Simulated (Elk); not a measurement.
## CmSe2: forms of DFT+U

One order of CmSe2 is run under several DFT+U schemes. What changes?

Program: Elk 11.2.3 (patched build). Level of theory: PBE; all-electron APW+lo, Dirac cores, scalar-relativistic bands with second-variational spin-orbit coupling. Results are calculated unless marked as measured.

Report form: the programs' logs are mostly left out.

### 1. The structure

The structure is tetragonal, space group P4/nmm (No. 129). The conventional cell has a = 4.096 Å, b = 4.096 Å, c = 8.369 Å, α = 90.00°, β = 90.00°, γ = 90.00°. Nearest to Cm lie 9 Se at 3.01 to 3.05 Å. Nearest to Se lie 4 Se at 2.90 Å and 4 Cm at 3.05 Å. Nearest to Se lie 5 Cm at 3.01 Å. Farther neighbours and most contacts between anions are not listed.

Coordinates:

```cif
data_structure
_symmetry_space_group_name_H-M 'P 1'
_symmetry_Int_Tables_number 1
_cell_length_a 4.0960
_cell_length_b 4.0960
_cell_length_c 8.3690
_cell_angle_alpha 90.000
_cell_angle_beta 90.000
_cell_angle_gamma 90.000
_cell_volume 140.41
loop_
_atom_site_label
_atom_site_type_symbol
_atom_site_fract_x
_atom_site_fract_y
_atom_site_fract_z
_atom_site_occupancy
Cm1 Cm 0.50000 0.00000 0.27000 1
Cm2 Cm 0.00000 0.50000 0.73000 1
Se3 Se 0.00000 0.00000 0.00000 1
Se4 Se 0.50000 0.50000 0.00000 1
Se5 Se 0.50000 0.00000 0.63000 1
Se6 Se 0.00000 0.50000 0.37000 1
```

### 2. No U

The run without a Hubbard term is the reference.

Moments are seeded by fields in the spheres (the last three columns under atoms), set against the wanted direction and reduced each loop.

Contents of elk.in:

```
tasks
  0
  15

xctype
  20

rgkmax
  7.0

nempty
  12

swidth
  0.001

reducebf
  0.7

epsengy
  1e-05

maxscl
  150

lmaxi
  3

spinorb
  .true.

cmagz
  .true.

spinpol
  .true.

sppath
  './'

avec
  7.74031820647 0.00000000000 0.00000000000
  0.00000000000 7.74031820647 0.00000000000
  0.00000000000 0.00000000000 15.81511793699

atoms
  2
  'Cm.in'
  2
  0.5000000000 0.0000000000 0.2700000000   0.000000 0.000000 -0.750000
  0.0000000000 0.5000000000 0.7300000000   0.000000 0.000000 0.750000
  'Se.in'
  4
  0.0000000000 0.0000000000 0.0000000000   0.000000 0.000000 0.000000
  0.5000000000 0.5000000000 0.0000000000   0.000000 0.000000 0.000000
  0.5000000000 0.0000000000 0.6300000000   0.000000 0.000000 0.000000
  0.0000000000 0.5000000000 0.3700000000   0.000000 0.000000 0.000000

ngridk
  4 4 2
```

Run with:

```bash
> OMP_NUM_THREADS=16 elk
```

Elapsed: 4.4 min, on 16 threads of Arm Neoverse N1, shared host; peak memory 3.5 GiB; 80 min of CPU time.

Spin moment in the muffin-tin sphere by atom:

```
atom  spin moment in the muffin-tin sphere (μB)
 Cm1                                       6.46
 Cm2                                      -6.46
 Se3                                       0.00
 Se4                                       0.00
 Se5                                       0.01
 Se6                                      -0.01
```

Numbers from this step:

* density of states at the Fermi level: 0.1545 states/eV/cell
* moment between the spheres: 0 μB
* magnetization: 0 μB
* final state: antiferromagnetic

After 28 cycles the largest moment stands at 6.46 μB.

Orbital moment <L> in the sphere by atom:

```
atom  x (μB)  y (μB)  z (μB)   size
 Cm1   0.000   0.000   0.228  0.228
 Cm2   0.000   0.000  -0.228  0.228
 Se3   0.000   0.000   0.000  0.000
 Se4   0.000   0.000   0.000  0.000
 Se5   0.000   0.000  -0.005  0.005
 Se6   0.000   0.000   0.005  0.005
```

### 3. U = 4.00 eV, J = 0.50 eV on Cm f (fully localised)

Fully localised double counting pushes orbitals towards full or empty, which suits localised shells.

Changes to elk.in since step 2:

```diff
@@ -37,2 +37,5 @@
 
+tmwrite
+  .true.
+
 sppath
@@ -60 +63,5 @@
   4 4 2
+
+dft+u
+  1 1
+  1 3 0.146997 0.018375
```

Run with:

```bash
> OMP_NUM_THREADS=16 elk
```

Elapsed: 7.5 min, on 16 threads; peak memory 3.5 GiB.

Spin moment in the muffin-tin sphere by atom:

| atom | spin moment in the muffin-tin sphere (μB) |
| --- | --- |
| Cm1 | 6.28 |
| Cm2 | -6.28 |
| Se3 | 0.00 |
| Se4 | 0.00 |
| Se5 | 0.03 |
| Se6 | -0.03 |

This step gave:

```yaml
density_of_states_at_the_fermi_level: 0.03746 states/eV/cell
moment_between_the_spheres: 0 μB
magnetization: 0 μB
final_state: antiferromagnetic
```

The largest spin moment is -0.18 μB from that of the first run.

Orbital moment <L> in the sphere by atom:

```csv
atom,x (μB),y (μB),z (μB),size
Cm1,0.000,0.000,0.333,0.333
Cm2,0.000,0.000,-0.333,0.333
Se3,0.000,0.000,0.000,0.000
Se4,0.000,0.000,0.000,0.000
Se5,0.000,0.000,0.000,0.000
Se6,0.000,0.000,0.000,0.000
```

FDU.OUT:

```text

   1   3 : species, l
  0.1469970000     : F^(0)
  0.2190218280     : F^(2)
  0.1463390288     : F^(4)
  0.1082670863     : F^(6)
  0.1469970000     : U
  0.1837500000E-01 : J
```

In eV, for the first corrected species: U = 4.00, J = 0.50.

Tensor moments of the density matrix of the first corrected atom (TENSMOM.OUT, the program's normalisation), largest first:

```csv
k,p,r,magnitude,energy (Ha)
0,0,0,7.062,-0.00202
0,1,1,6.120,-0.172
1,1,0,2.460,-0.0381
1,1,2,1.488,-0.0139
2,1,3,0.5050,-0.00148
2,1,1,0.2157,-2.7e-4
1,0,1,0.1716,-1.9e-4
3,1,4,0.1461,-9.8e-5
2,0,2,0.08114,2.0e-7
4,0,4,0.04737,-7.3e-6
```

Here k is the rank of the orbital part, p = 1 marks spin, 000 is the shell's charge, 011 its spin, 101 its orbital moment and 110 the spin–orbit term.

### 4. U = 2.00 eV, J = 0.50 eV on Cm f (around mean field)

Around-mean-field double counting counts from equal filling of a spin's orbitals, which suits more itinerant shells.

Changes to elk.in since step 3:

```diff
@@ -65,3 +65,3 @@
 dft+u
-  1 1
-  1 3 0.146997 0.018375
+  2 1
+  1 3 0.073499 0.018375
```

Run with:

```bash
> OMP_NUM_THREADS=16 elk
```

The job ended after 11 min (16 threads; peak memory 3.4 GiB).

Numbers from this step:

```yaml
density_of_states_at_the_fermi_level: 0.08527 states/eV/cell
moment_between_the_spheres: 0 μB
magnetization: 0 μB
final_state: antiferromagnetic
largest_moment: 3.211 μB
```

The seeded moments ended reversed as a whole, which leaves the pattern as it was.

The largest spin moment is -3.25 μB from that of the first run.

### 5. A Yukawa screening of 3 1/bohr on Cm f (fully localised)

Only the screening constant of the Yukawa potential is typed; U and J both come out of the radial functions.

Changes to elk.in since step 4:

```diff
@@ -65,3 +65,3 @@
 dft+u
-  2 1
-  1 3 0.073499 0.018375
+  1 4
+  1 3 3.000000
```

Run with:

```bash
> OMP_NUM_THREADS=16 elk
```

Wall time 5.8 min (16 threads); peak memory 3.5 GiB; 90 min of CPU time.

This step gave:

* density of states at the Fermi level: 0.02316 states/eV/cell
* moment between the spheres: 0 μB
* magnetization: 0 μB
* final state: antiferromagnetic
* largest moment: 6.345 μB

The largest spin moment is -0.12 μB from that of the first run.

FDU.OUT:

```text

   1   3 : species, l
  0.6198746997E-01 : F^(0)
  0.1680801140     : F^(2)
  0.1667293539     : F^(4)
  0.1442851492     : F^(6)
  0.6198746997E-01 : U
  0.1812811561E-01 : J
   3.000000000     : screening length λ
```

In eV, for the first corrected species: U = 1.69, J = 0.49.

### 6. U = 2.00 eV, J = 0.50 eV on Cm f (fully localised)

The same form with other values shows how far the result hangs on them.

Changes to elk.in since step 5:

```diff
@@ -65,3 +65,3 @@
 dft+u
-  1 4
-  1 3 3.000000
+  1 1
+  1 3 0.073499 0.018375
```

Run with:

```bash
> OMP_NUM_THREADS=16 elk
```

It took 31 min on 16 threads; peak memory 3.6 GiB.

More loops from the saved state are the next try.

After 150 loops the RMS change of the potential stands at 4e-06 Ha, and it does not fall steadily.

### 7. The forms together

| Hubbard term | state | largest spin moment (μB) | its orbital moment (μB) | CPU time |
| --- | --- | --- | --- | --- |
| none | antiferromagnetic | 6.460 | 0.228 | 80 min |
| U = 4.00 eV, J = 0.50 eV on Cm f (fully localised) | antiferromagnetic | 6.280 | 0.333 | 2.1 h |
| U = 2.00 eV, J = 0.50 eV on Cm f (around mean field) | antiferromagnetic | 3.211 | 1.761 | 2.9 h |
| a Yukawa screening of 3 1/bohr on Cm f (fully localised) | antiferromagnetic | 6.345 | 0.287 | 90 min |

### 8. Outcome

```json
{
  "range of the spin moment": "3.21 to 6.46 μB",
  "range of the orbital moment": "0.23 to 1.8 μB"
}
```

In words: Over the forms that converged the largest spin moment runs from 3.21 to 6.46 μB. 1 did not converge and is missing. Against no U, U = 4.00 eV, J = 0.50 eV on Cm f in the fully localised form lowers the moment by 0.18 μB. It enlarges the orbital moment by a factor of 1.5. Total energies under different Hubbard terms can't be compared. Open f shells have many stationary orbital fillings, so the state need not be the lowest. With a GGA and lmaxo under 10 this build's totals carry angular errors that reach some ten meV an atom in oxides, so smaller differences are in doubt.

[Logs and program files are shortened in this print: banners, set-up blocks, solver, clock and traceback lines can be left out without a mark of their own.]

[Logs are printed without paths, hosts, clocks, repeated set-up lines and the standing remarks that a program may print on its own settings, such as how far it seeks lower states.]

[Hosts, paths, dates, database ids (printed as entryN), source tags and the programs' standing remarks are cut or masked in the printed files.]

[Where a cell is said to come from a database of computed structures, the database is the Materials Project.]
